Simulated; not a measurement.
In doubt: masses and optical values from hybrid runs of this build are listed as unsure (in some of the runs), which bears on the screening that GW takes from such a start.

SnS2 (P6_3mc), computed twice by G0W0.

```
Sn S
1.0
     3.67585    0.00000    0.00000
    -1.83792    3.18338    0.00000
     0.00000    0.00000   12.33895
Sn S
2 4
Direct
  0.33333 0.66667 0.62501
  0.66667 0.33333 0.12501
  0.66667 0.33333 0.74340
  0.33333 0.66667 0.24340
  0.00000 0.00000 0.00659
  0.00000 0.00000 0.50659
```

The cell and positions are those that the Materials Project relaxed with its own functionals (PBE, PBE+U or r2SCAN), kept fixed. This is not the form that SnS2 usually takes at ambient conditions.

The first (start LDA, 6×6×2 mesh, 602 empty bands, screening to 150 eV, PAW set soft_1 files; 1 × NVIDIA H100 80GB HBM3 (shared by 6 runs) with 3 threads of AMD EPYC 7R13 (Zen 3), shared host) gave, on its mesh: starting gap 1.23 eV, G0W0 gap 2.16 eV, RPA ε∞ (mean) 7.42, 90 s.

The second gave: starting gap 8.11 eV, G0W0 gap 4.13 eV, RPA ε∞ (mean) 2.84, 2.1 min.

What was changed in the input? Choose among start, files, mesh, bands and cutoff, frequency model or another key.

Changed: start from LDA to Hartree-Fock. A jump of this size in the start, with ε∞ moving the other way, marks another functional. Other changes could give like numbers; this is the one that was made.

Limits: not at the basis limit; no spin-orbit coupling.

[Paths, hosts, dates, memory and timing lines, banners, echoed tables and standing remarks are left out of the program output.]

[Logs are printed without paths, hosts, clocks, repeated set-up lines and the standing remarks that a program may print on its own settings, such as how far it seeks lower states.]

[Runs of the session that timed out or met a known fault of the program may be left out.]

[Cells called generated may have been cut or substituted from an entry of the Crystallography Open Database or the Materials Project.]

[Hosts, paths, dates, database ids (printed as entryN), source tags and the programs' standing remarks are cut or masked in the printed files.]
